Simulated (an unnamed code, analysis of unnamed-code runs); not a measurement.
# Migration in RbTe (Pbam): V_Rb hop (3.5 Å), charge −1, part 2 of 2

Wanted: path and barrier of a jump of Rb in RbTe (Pbam) at charge −1. The case: V_Rb hop (3.5 Å), in a cell of 48 host atoms with 1 Rb taken out.

unnamed code; plane-wave PAW DFT, PBEsol; nudged elastic band between two relaxed defect structures at fixed charge in a uniform background.

So far: The structure; Relaxation of the start point, charge −1; Relaxation of the end point, charge −1.

## (4) Nudged elastic band, charge −1

3 movable images are laid between the ends on a pair-potential path, which keeps atoms from colliding in the first guess. Each image feels the true force across the path and a spring force along it. The highest image is set to climb to the top of the path.

This step: plane-wave PAW DFT, PBEsol; nudged elastic band between two relaxed defect structures at fixed charge in a uniform background.

Input file qm1.neb/input.yaml:

```yaml
crystal:
  lattice:
    - [5.72037898, 10.90757614, 0.0]
    - [-5.72037898, 10.90757614, 0.0]
    - [0.0, 0.0, 14.55346602]
  atoms:
    - { symbol: Rb, position: [0.27001716, 0.59531351, 0.1607981] }
    - { symbol: Rb, position: [0.76923531, 0.09548183, 0.16855605] }
    - { symbol: Rb, position: [0.23143526, 0.90243409, 0.16534903] }
    - { symbol: Rb, position: [0.73000436, 0.40466157, 0.17544491] }
    - { symbol: Rb, position: [0.40672167, 0.22610024, 0.16687255] }
    - { symbol: Rb, position: [0.90644173, 0.72898351, 0.1643241] }
    - { symbol: Rb, position: [0.0974856, 0.26830332, 0.16913636] }
    - { symbol: Rb, position: [0.59745481, 0.76801458, 0.16963539] }
    - { symbol: Te, position: [0.0214839, 0.88010872, -0.00029064] }
    - { symbol: Te, position: [0.53126813, 0.3697592, -0.00026938] }
    - { symbol: Te, position: [0.48562882, 0.62147699, -0.00026049] }
    - { symbol: Te, position: [0.9742269, 0.13272202, -0.00027591] }
    - { symbol: Te, position: [0.12270947, 0.47099784, -0.00027249] }
    - { symbol: Te, position: [0.62997236, 0.97240894, -0.00028411] }
    - { symbol: Te, position: [0.3777675, 0.01944311, -0.00027231] }
    - { symbol: Te, position: [0.87017967, 0.51780401, -0.00025904] }
    - { symbol: Rb, position: [0.27230785, 0.595529, 0.49978958] }
    - { symbol: Rb, position: [0.75981749, 0.14630376, 0.49973458] }
    - { symbol: Rb, position: [0.22881801, 0.90544488, 0.4996648] }
    - { symbol: Rb, position: [0.40062756, 0.22627039, 0.49974648] }
    - { symbol: Rb, position: [0.89917592, 0.74130852, 0.49972769] }
    - { symbol: Rb, position: [0.06659603, 0.28422503, 0.499649] }
    - { symbol: Rb, position: [0.6089286, 0.73320557, 0.49968629] }
    - { symbol: Te, position: [0.02355106, 0.87039995, 0.33149802] }
    - { symbol: Te, position: [0.51155247, 0.37884166, 0.32923092] }
    - { symbol: Te, position: [0.46559773, 0.63022597, 0.32900445] }
    - { symbol: Te, position: [0.98111151, 0.12032472, 0.32840452] }
    - { symbol: Te, position: [0.13545147, 0.47829096, 0.33106201] }
    - { symbol: Te, position: [0.62590108, 0.97444113, 0.33514092] }
    - { symbol: Te, position: [0.37436729, 0.01926773, 0.33412907] }
    - { symbol: Te, position: [0.88240374, 0.52677067, 0.32967428] }
    - { symbol: Rb, position: [0.27005889, 0.59526651, 0.83862695] }
    - { symbol: Rb, position: [0.7692571, 0.09546529, 0.83082807] }
    - { symbol: Rb, position: [0.23149028, 0.90239186, 0.83411173] }
    - { symbol: Rb, position: [0.730063, 0.40459705, 0.82411998] }
    - { symbol: Rb, position: [0.4067334, 0.22608706, 0.83254755] }
    - { symbol: Rb, position: [0.90642602, 0.72898656, 0.83505776] }
    - { symbol: Rb, position: [0.0975041, 0.26827619, 0.83034106] }
    - { symbol: Rb, position: [0.5974725, 0.76796835, 0.82985225] }
    - { symbol: Te, position: [0.0236287, 0.87041001, 0.6679172] }
    - { symbol: Te, position: [0.51169474, 0.37874513, 0.67023836] }
    - { symbol: Te, position: [0.46577281, 0.63012252, 0.67043167] }
    - { symbol: Te, position: [0.98123379, 0.12031197, 0.67100621] }
    - { symbol: Te, position: [0.13535517, 0.47821317, 0.6683628] }
    - { symbol: Te, position: [0.6259139, 0.97436771, 0.66430799] }
    - { symbol: Te, position: [0.37437879, 0.01919104, 0.66531184] }
    - { symbol: Te, position: [0.88233712, 0.52664872, 0.66972697] }
total_charge: -1
basis:
  ecutwfc: 420
  xc_grid: 2
hamiltonian:
  xc: pbesol
kpoints:
  mp_grid: { grid: [1, 1, 1] }
scf:
  occupations: { method: fixed }
  max_iter: 150
output:
  forces: true
neb:
  images: 3
  f_tol: 0.05
  climbing: true
  initial_path: idpp
  max_iterations: 45
  order_check: true
  optimiser: lbfgs
  final_atoms:
    - { symbol: Rb, position: [0.27269308, 0.59427733, 0.1640671] }
    - { symbol: Rb, position: [0.77430387, 0.09207388, 0.17508145] }
[... 15 atom lines left out ...]
    - { symbol: Rb, position: [0.74351615, 0.35025098, 0.49981616] }
    - { symbol: Rb, position: [0.23149007, 0.90103393, 0.49975092] }
    - { symbol: Rb, position: [0.43810608, 0.21292129, 0.49980851] }
[... 1 atom line left out ...]
    - { symbol: Rb, position: [0.10409119, 0.27076254, 0.49979602] }
[... 1 atom line left out ...]
    - { symbol: Te, position: [0.03769769, 0.8659023, 0.32905704] }
    - { symbol: Te, position: [0.52149783, 0.37651444, 0.32805787] }
    - { symbol: Te, position: [0.47979048, 0.62613035, 0.33141748] }
    - { symbol: Te, position: [0.99267117, 0.1170832, 0.32977984] }
[... 12 atom lines left out ...]
    - { symbol: Te, position: [0.03787901, 0.86584148, 0.67052594] }
    - { symbol: Te, position: [0.52153231, 0.37647825, 0.6715766] }
    - { symbol: Te, position: [0.47995882, 0.62603208, 0.66821431] }
    - { symbol: Te, position: [0.99276063, 0.11705195, 0.66981761] }
[... 3 atom lines left out ...]
    - { symbol: Te, position: [0.87910121, 0.52268842, 0.66432493] }
```

The run is started by

```sh
$ dft run input.yaml --threads 4 --pin off --max-ram 7536MiB --backend cpu --events-out ev --progress --plain --runs-dir out
```

Numbers of over 12 decimals in the logs are rounded to 6 here.

Log:

```text
[...]
Warning: neb: disabling space-group detection — the band's intermediate images generally break the endpoint symmetry, so no spatial operation reduces the k-mesh or symmetrises the density, except that a semilocal band can use its path's symmetry ahead of [...]
[...]
parallel-image band execution: 2 concurrent image workers
NEB image 0
Crystal: 47 atoms, lattice volume = 1816.141 Å³
Basis set: ecut = 420 eV, 35495 PW (Γ), exchange–correlation on 180×180×200 points (8 copies of the dense FFT grid, shifted against one another)
Bands: 356, of which v1, the nominal top of the filled ones, is band 296 counted from 1 (295 counted from 0)
Symmetry: 1 space group operations
k-points: 1
[...]
SCF iter   1: F=—  HF=-239656.800806 eV  |F-HF|=—  |Δ(HF+E_count)|=         —  Δρ=3.78e-3  dr2=3.74e-1  ethr=1.77e-3  ⟨swp⟩=5.0  Hψ=1133  notcnv=0  defer=49
[...]
SCF iter   9: F=-239656.610975 eV  HF=-239656.610975 eV  |F-HF|=5.21e-8  |Δ(HF+E_count)|=   2.19e-7  Δρ=9.22e-7  dr2=5.90e-8  ethr=1.69e-11  ⟨swp⟩=5.0  Hψ=1075  notcnv=0
SCF 1 converged in 9 iterations: F = -239656.610975 eV  dr2 = 5.90e-8
[...]
NSCF: frozen V_eff on 1 k-points
NEB image 4
SCF iter   1: F=—  HF=-239656.797926 eV  |F-HF|=—  |Δ(HF+E_count)|=         —  Δρ=3.78e-3  dr2=3.73e-1  ethr=1.77e-3  ⟨swp⟩=5.0  Hψ=1133  notcnv=0  defer=49
[...]
SCF iter   9: F=-239656.608643 eV  HF=-239656.608643 eV  |F-HF|=5.99e-8  |Δ(HF+E_count)|=   2.58e-7  Δρ=7.31e-7  dr2=3.12e-8  ethr=1.69e-11  ⟨swp⟩=5.0  Hψ=1085  notcnv=0
SCF 2 converged in 9 iterations: F = -239656.608643 eV  dr2 = 3.12e-8
[...]
NEB end point (image 0): max|allowed force component| = 1.003e-2 eV/Å (the criterion of neb.relax_end_points is 1.000e-2)
NEB end point (image 4): max|allowed force component| = 1.809e-2 eV/Å (the criterion of neb.relax_end_points is 1.000e-2)
NEB image 1
SCF iter   1: F=—  HF=-239656.700820 eV  |F-HF|=—  |Δ(HF+E_count)|=         —  Δρ=3.78e-3  dr2=3.76e-1  ethr=1.77e-3  ⟨swp⟩=5.0  Hψ=1133  notcnv=0  defer=50
[...]
SCF iter   9: F=-239656.510758 eV  HF=-239656.510758 eV  |F-HF|=3.10e-8  |Δ(HF+E_count)|=   9.40e-8  Δρ=9.32e-7  dr2=5.40e-8  ethr=1.69e-11  ⟨swp⟩=5.0  Hψ=1122  notcnv=0
SCF 3 converged in 9 iterations: F = -239656.510758 eV  dr2 = 5.40e-8
NEB image 2
SCF iter   1: F=—  HF=-239656.597366 eV  |F-HF|=—  |Δ(HF+E_count)|=         —  Δρ=3.78e-3  dr2=3.75e-1  ethr=1.77e-3  ⟨swp⟩=6.0  Hψ=1112  notcnv=0  defer=50
[...]
SCF iter   9: F=-239656.405798 eV  HF=-239656.405798 eV  |F-HF|=3.75e-9  |Δ(HF+E_count)|=   6.12e-8  Δρ=7.34e-7  dr2=3.08e-8  ethr=1.69e-11  ⟨swp⟩=5.0  Hψ=1040  notcnv=0
SCF 4 converged in 9 iterations: F = -239656.405798 eV  dr2 = 3.08e-8
NEB image 3
SCF iter   1: F=—  HF=-239656.696917 eV  |F-HF|=—  |Δ(HF+E_count)|=         —  Δρ=3.78e-3  dr2=3.76e-1  ethr=1.77e-3  ⟨swp⟩=5.0  Hψ=1133  notcnv=0  defer=50
[...]
SCF iter   9: F=-239656.506963 eV  HF=-239656.506963 eV  |F-HF|=1.98e-8  |Δ(HF+E_count)|=   1.04e-7  Δρ=9.05e-7  dr2=5.47e-8  ethr=1.69e-11  ⟨swp⟩=5.0  Hψ=1116  notcnv=0
SCF 5 converged in 9 iterations: F = -239656.506963 eV  dr2 = 5.47e-8
NEB iter   1: max|band force component| = 5.545e-1 eV/Å  barrier→ = 0.2052 eV  barrier← = 0.2028 eV  Δτ_max = 0.0091 Å  (45 SCF iters)
NEB image 1
[...]
SCF iter   5: F=-239656.514669 eV  HF=-239656.514669 eV  |F-HF|=1.02e-9  |Δ(HF+E_count)|=   6.20e-9  Δρ=7.19e-7  dr2=2.09e-8  ethr=1.69e-11  ⟨swp⟩=4.0  Hψ=1073  notcnv=0
SCF 6 converged in 5 iterations: F = -239656.514669 eV  dr2 = 2.09e-8
NEB image 2
[...]
SCF iter   5: F=-239656.417336 eV  HF=-239656.417336 eV  |F-HF|=2.07e-8  |Δ(HF+E_count)|=   1.55e-8  Δρ=1.41e-6  dr2=8.51e-8  ethr=1.69e-11  ⟨swp⟩=3.0  Hψ=1336  notcnv=0
SCF 7 converged in 5 iterations: F = -239656.417336 eV  dr2 = 8.51e-8
NEB image 3
[...]
SCF iter   5: F=-239656.511896 eV  HF=-239656.511896 eV  |F-HF|=1.75e-10  |Δ(HF+E_count)|=   2.39e-9  Δρ=9.83e-7  dr2=3.61e-8  ethr=1.69e-11  ⟨swp⟩=5.0  Hψ=1112  notcnv=0
SCF 8 converged in 5 iterations: F = -239656.511896 eV  dr2 = 3.61e-8
NEB iter   2: max|band force component| = 5.087e-1 eV/Å  barrier→ = 0.1936 eV  barrier← = 0.1913 eV  Δτ_max = 0.1088 Å  (15 SCF iters)
NEB image 1
[...]
SCF iter   8: F=-239656.546213 eV  HF=-239656.546213 eV  |F-HF|=3.99e-9  |Δ(HF+E_count)|=   3.20e-8  Δρ=5.13e-7  dr2=1.63e-8  ethr=1.69e-11  ⟨swp⟩=4.0  Hψ=996  notcnv=0
SCF 9 converged in 8 iterations: F = -239656.546213 eV  dr2 = 1.63e-8
NEB image 2
[...]
SCF iter   8: F=-239656.487492 eV  HF=-239656.487492 eV  |F-HF|=6.78e-9  |Δ(HF+E_count)|=   9.27e-8  Δρ=7.83e-7  dr2=2.70e-8  ethr=1.69e-11  ⟨swp⟩=5.0  Hψ=1113  notcnv=0
SCF 10 converged in 8 iterations: F = -239656.487492 eV  dr2 = 2.70e-8
NEB image 3
[...]
SCF iter   8: F=-239656.547524 eV  HF=-239656.547524 eV  |F-HF|=1.24e-8  |Δ(HF+E_count)|=   7.96e-8  Δρ=6.06e-7  dr2=1.67e-8  ethr=1.69e-11  ⟨swp⟩=4.0  Hψ=1025  notcnv=0
SCF 11 converged in 8 iterations: F = -239656.547524 eV  dr2 = 1.67e-8
NEB iter   3: max|band force component| = 9.049e-2 eV/Å  barrier→ = 0.1235 eV  barrier← = 0.1212 eV  CI = image 2  Δτ_max = 0.0016 Å  (24 SCF iters)
[...]
NEB iter   4: max|band force component| = 8.026e-2 eV/Å  barrier→ = 0.1228 eV  barrier← = 0.1205 eV  CI = image 2  Δτ_max = 0.0241 Å  (12 SCF iters)
[...]
NEB iter   5: max|band force component| = 5.982e-2 eV/Å  barrier→ = 0.1173 eV  barrier← = 0.1150 eV  CI = image 2  Δτ_max = 0.0180 Å  (19 SCF iters)
[...]
NEB iter   6: max|band force component| = 5.747e-2 eV/Å  barrier→ = 0.1149 eV  barrier← = 0.1126 eV  CI = image 2  Δτ_max = 0.0319 Å  (18 SCF iters)
[...]
NEB iter   7: max|band force component| = 6.336e-2 eV/Å  barrier→ = 0.1120 eV  barrier← = 0.1097 eV  CI = image 2  Δτ_max = 0.0012 Å  (21 SCF iters)
[...]
NEB iter   8: max|band force component| = 5.033e-2 eV/Å  barrier→ = 0.1119 eV  barrier← = 0.1095 eV  CI = image 2  Δτ_max = 0.0053 Å  (9 SCF iters)
NEB image 1
[...]
SCF iter   5: F=-239656.554774 eV  HF=-239656.554774 eV  |F-HF|=2.30e-9  |Δ(HF+E_count)|=   5.12e-9  Δρ=9.48e-7  dr2=2.89e-8  ethr=1.69e-11  ⟨swp⟩=5.0  Hψ=1109  notcnv=0
SCF 27 converged in 5 iterations: F = -239656.554774 eV  dr2 = 2.89e-8
NEB image 2
[...]
SCF 42 converged in 10 iterations: F = -239656.485870 eV  dr2 = 2.50e-10
NEB point 13 about image 2
SCF iter   1: F=—  HF=-239656.500619 eV  |F-HF|=—  |Δ(HF+E_count)|=         —  Δρ=1.16e-3  dr2=3.51e-2  ethr=5.26e-5  ⟨swp⟩=6.0  Hψ=847  notcnv=0  defer=58
[...]
SCF iter   9: F=-239656.489350 eV  HF=-239656.489350 eV  |F-HF|=1.16e-10  |Δ(HF+E_count)|=   7.22e-9  Δρ=1.91e-7  dr2=1.53e-9  ethr=1.00e-12  ⟨swp⟩=5.0  Hψ=1165  notcnv=0
SCF 43 converged in 9 iterations: F = -239656.489350 eV  dr2 = 1.53e-9
NEB point 14 about image 2
SCF iter   1: F=—  HF=-239656.539150 eV  |F-HF|=—  |Δ(HF+E_count)|=         —  Δρ=2.12e-3  dr2=1.56e-1  ethr=2.06e-4  ⟨swp⟩=6.0  Hψ=748  notcnv=0  defer=55
[...]
SCF iter  10: F=-239656.498337 eV  HF=-239656.498337 eV  |F-HF|=2.91e-11  |Δ(HF+E_count)|=   1.63e-9  Δρ=1.09e-7  dr2=5.98e-10  ethr=1.00e-12  ⟨swp⟩=5.0  Hψ=1119  notcnv=0
SCF 44 converged in 10 iterations: F = -239656.498337 eV  dr2 = 5.98e-10
NEB point 15 about image 2
SCF iter   1: F=—  HF=-239656.537975 eV  |F-HF|=—  |Δ(HF+E_count)|=         —  Δρ=2.12e-3  dr2=1.56e-1  ethr=2.06e-4  ⟨swp⟩=6.0  Hψ=747  notcnv=0  defer=56
[...]
SCF iter  10: F=-239656.497058 eV  HF=-239656.497058 eV  |F-HF|=5.82e-11  |Δ(HF+E_count)|=   1.78e-9  Δρ=1.07e-7  dr2=5.65e-10  ethr=1.00e-12  ⟨swp⟩=5.0  Hψ=1109  notcnv=0
SCF 45 converged in 10 iterations: F = -239656.497058 eV  dr2 = 5.65e-10
NEB point between images 0 and 1
[...]
SCF iter   8: F=-239656.592937 eV  HF=-239656.592937 eV  |F-HF|=9.77e-8  |Δ(HF+E_count)|=   3.36e-7  Δρ=1.11e-6  dr2=4.25e-8  ethr=1.69e-11  ⟨swp⟩=3.0  Hψ=1282  notcnv=0
SCF 46 converged in 8 iterations: F = -239656.592937 eV  dr2 = 4.25e-8
NEB point between images 1 and 2
[...]
SCF iter   8: F=-239656.515933 eV  HF=-239656.515933 eV  |F-HF|=1.28e-7  |Δ(HF+E_count)|=   3.36e-7  Δρ=1.42e-6  dr2=7.41e-8  ethr=1.69e-11  ⟨swp⟩=3.0  Hψ=1395  notcnv=0
SCF 47 converged in 8 iterations: F = -239656.515933 eV  dr2 = 7.41e-8
NEB point between images 2 and 3
[...]
SCF iter   8: F=-239656.515311 eV  HF=-239656.515311 eV  |F-HF|=2.02e-7  |Δ(HF+E_count)|=   3.92e-7  Δρ=1.24e-6  dr2=4.46e-8  ethr=1.69e-11  ⟨swp⟩=3.0  Hψ=1271  notcnv=0
SCF 48 converged in 8 iterations: F = -239656.515311 eV  dr2 = 4.46e-8
NEB point between images 3 and 4
[...]
SCF iter   8: F=-239656.591280 eV  HF=-239656.591280 eV  |F-HF|=8.20e-8  |Δ(HF+E_count)|=   8.11e-8  Δρ=1.10e-6  dr2=4.22e-8  ethr=1.69e-11  ⟨swp⟩=3.0  Hψ=1204  notcnv=0
SCF 49 converged in 8 iterations: F = -239656.591280 eV  dr2 = 4.22e-8
NEB iter   9: max|band force component| = 1.211e-2 eV/Å  barrier→ = 0.1113 eV  barrier← = 0.1090 eV  CI = image 2  Δτ_max = 0.0000 Å  (195 SCF iters)
SCF converged after 5 iterations
Free energy (F): -239656.499668 eV
[...]
Internal energy: -239656.499668 eV  (E = F + TS)
E sigma→0 (E₀):  -239656.499668 eV
Fermi energy:    6.068043 eV
[...]
--- Forces (eV/Å), atoms counted from 1 ---
  atom   1  Rb     0.01208663     0.00058872     0.00550961
  atom   2  Rb    -0.00036724     0.00161689     0.00461426
  [... 15 atoms left out ...]
  atom  18  Rb     0.00108819    -0.00217908    -0.00025264
  [... 1 atom left out ...]
  atom  20  Rb     0.00023900     0.00061030     0.00015634
  [... 1 atom left out ...]
  atom  22  Rb     0.00211899     0.00022433    -0.00002424
  [... 1 atom left out ...]
  atom  24  Te     0.00221964    -0.00075195    -0.00082424
  atom  25  Te     0.00064533     0.00621178     0.00089345
  [... 1 atom left out ...]
  atom  27  Te    -0.00421881     0.00373609     0.00460600
  [... 12 atoms left out ...]
  atom  40  Te     0.00186724     0.00693202     0.00218704
  atom  41  Te     0.00034056    -0.00213031    -0.00084265
  atom  42  Te    -0.00275918    -0.00513125    -0.00051888
  atom  43  Te     0.00064832     0.00271411    -0.00561096
  [... 4 atoms left out ...]
  max |Σ_I F_I| component: 4.26e-5 eV/Å
--- Band table (eV) ---
[...]
this run last wrote the band of iteration 9 to <dir>
--- NEB band (5 images, 9 band iterations, 358 SCF iterations) ---
  forward barrier  = 0.111307 eV
  backward barrier = 0.108975 eV
  climbing image's point = a first-order saddle point (lowest curvatures found: -0.33 and 0.08 eV/Å²)
  energies are F+E_penalty+E_count in eV, relative to image 0
  image     s (Å)  Δ vs image 0  max|band force component| (eV/Å)
      0    0.0000      0.000000                                 —
      1    0.6393      0.056201                          9.097e-3
  *   2    1.2783      0.111307                          1.211e-2
      3    1.9222      0.057238                          8.299e-3
      4    2.5663      0.002333                                 —
  saddle-point geometry (image 2):
  cell:  # Å, volume = 1816.1407 Å³
    - [5.72037898, 10.90757614, 0.0]
    - [-5.72037898, 10.90757614, 0.0]
    - [0.0, 0.0, 14.55346602]
  atoms:
    - { symbol: Rb, position: [0.268157, 0.597168, 0.160247] }
    - { symbol: Rb, position: [0.771702, 0.093352, 0.171750] }
    - { symbol: Rb, position: [0.235998, 0.899759, 0.161605] }
    - { symbol: Rb, position: [0.732595, 0.403170, 0.172768] }
    - { symbol: Rb, position: [0.406254, 0.226294, 0.166565] }
    - { symbol: Rb, position: [0.906356, 0.728811, 0.167389] }
    - { symbol: Rb, position: [0.097988, 0.270061, 0.167677] }
    - { symbol: Rb, position: [0.598108, 0.767567, 0.168143] }
    - { symbol: Te, position: [0.019917, 0.878439, -0.000347] }
    - { symbol: Te, position: [0.531545, 0.366724, -0.000280] }
    - { symbol: Te, position: [0.485903, 0.618393, -0.000316] }
    - { symbol: Te, position: [0.974271, 0.130150, -0.000277] }
    - { symbol: Te, position: [0.123731, 0.473901, -0.000312] }
    - { symbol: Te, position: [0.632474, 0.974211, -0.000181] }
    - { symbol: Te, position: [0.380133, 0.021330, -0.000305] }
    - { symbol: Te, position: [0.871380, 0.520964, -0.000161] }
    - { symbol: Rb, position: [0.272718, 0.594413, 0.499914] }
    - { symbol: Rb, position: [0.751194, 0.248448, 0.499215] }
    - { symbol: Rb, position: [0.230973, 0.902655, 0.499841] }
    - { symbol: Rb, position: [0.417497, 0.218121, 0.499931] }
    - { symbol: Rb, position: [0.895370, 0.755711, 0.499851] }
    - { symbol: Rb, position: [0.085894, 0.279150, 0.499890] }
    - { symbol: Rb, position: [0.608839, 0.740861, 0.499817] }
    - { symbol: Te, position: [0.032806, 0.867647, 0.329225] }
    - { symbol: Te, position: [0.509717, 0.380399, 0.325117] }
    - { symbol: Te, position: [0.470551, 0.628790, 0.329252] }
    - { symbol: Te, position: [0.992760, 0.116347, 0.325335] }
    - { symbol: Te, position: [0.134287, 0.478047, 0.332308] }
    - { symbol: Te, position: [0.622747, 0.973218, 0.332608] }
    - { symbol: Te, position: [0.370842, 0.018929, 0.332660] }
    - { symbol: Te, position: [0.882089, 0.524303, 0.332631] }
    - { symbol: Rb, position: [0.269346, 0.596455, 0.838527] }
    - { symbol: Rb, position: [0.771561, 0.093391, 0.827886] }
    - { symbol: Rb, position: [0.234915, 0.900380, 0.837270] }
    - { symbol: Rb, position: [0.732857, 0.403035, 0.826992] }
    - { symbol: Rb, position: [0.406341, 0.226488, 0.832824] }
    - { symbol: Rb, position: [0.906529, 0.728847, 0.832575] }
    - { symbol: Rb, position: [0.097936, 0.269818, 0.831784] }
    - { symbol: Rb, position: [0.597970, 0.767472, 0.831870] }
    - { symbol: Te, position: [0.032227, 0.867740, 0.670118] }
    - { symbol: Te, position: [0.511044, 0.379953, 0.674076] }
    - { symbol: Te, position: [0.471382, 0.628514, 0.670086] }
    - { symbol: Te, position: [0.991739, 0.116706, 0.673833] }
    - { symbol: Te, position: [0.134301, 0.477903, 0.667414] }
    - { symbol: Te, position: [0.622626, 0.973025, 0.667287] }
    - { symbol: Te, position: [0.370702, 0.018983, 0.667087] }
    - { symbol: Te, position: [0.882104, 0.524383, 0.667270] }
```

The job ended after 5.9 min (4 threads of Intel Xeon Platinum 8559C (Emerald Rapids), shared host; peak memory 4.4 GiB; 20 min of CPU time).

Reading the cycles: dr2 is the Hartree energy of the density residual (eV), the measure of convergence; HF is the Harris–Foulkes estimate of the energy, which meets the free energy F at convergence.

Images along the path:

```
image  path (Å)  energy (eV)     Rb18: x, y, z (Å)
    0     0.000       0.0000   3.510, 9.884, 7.273
    1     0.639       0.0562  3.213, 10.383, 7.265
    2     1.278       0.1113  2.876, 10.904, 7.265
    3     1.922       0.0572  2.538, 11.428, 7.265
    4     2.566       0.0023  2.250, 11.930, 7.274
```

Numbers from this step:

```
free energy      : -239656.4997 eV
barrier forward  : 0.1113 eV
barrier backward : 0.1090 eV
end less start   : 0.002333 eV
hop length       : 2.403 Å
```

Track of the atom that was set to move:

```
image  x (Å)  y (Å)  z (Å)  nearest neighbour  distance (Å)
    0   3.51  9.884  7.273                 Te         3.572
    1  3.213  10.38  7.265                 Te         3.516
    2  2.876   10.9  7.265                 Te         3.521
    3  2.538  11.43  7.265                 Te         3.518
    4   2.25  11.93  7.274                 Te         3.581
```

The band met its tolerance of 0.05 eV/Å after 9 iterations, with image 2 on top (the start counts as 0). Rb18, which moves farthest between the ends, has 6 Te at 3.57 to 3.94 Å and 1 Rb at 3.95 Å nearest at the start and 4 Te at 3.52 Å at the top.

## (5) Summary of results

| Quantity | Value |
| --- | --- |
| barrier forward | 0.11 eV |
| barrier backward | 0.11 eV |
| end less start | 0.00 eV |
| hop length | 2.40 Å |
| band iterations, as the log counts them | 9 |

In words: The top of the band lies 0.11 eV above the start and 0.11 eV above the end, which are alike in energy and neighbours. With an assumed prefactor of 1e13 per second it gives one hop a second along this one path at about 40 K; whether such hops link up through the crystal wasn't checked. No image-charge correction is applied; it largely cancels along a path if the charge stays localised alike. Keep in mind: sampling at the zone centre alone can move energies of charged and open-shell states by tenths of an eV or more in cells of this size; spin–orbit coupling, which can matter with heavy atoms, is left out.

[Logs are printed without paths, hosts, clocks, repeated set-up lines and the standing remarks that a program may print on its own settings, such as how far it seeks lower states.]

[Hosts, paths, dates, database ids (printed as entryN), source tags and the programs' standing remarks are cut or masked in the printed files.]
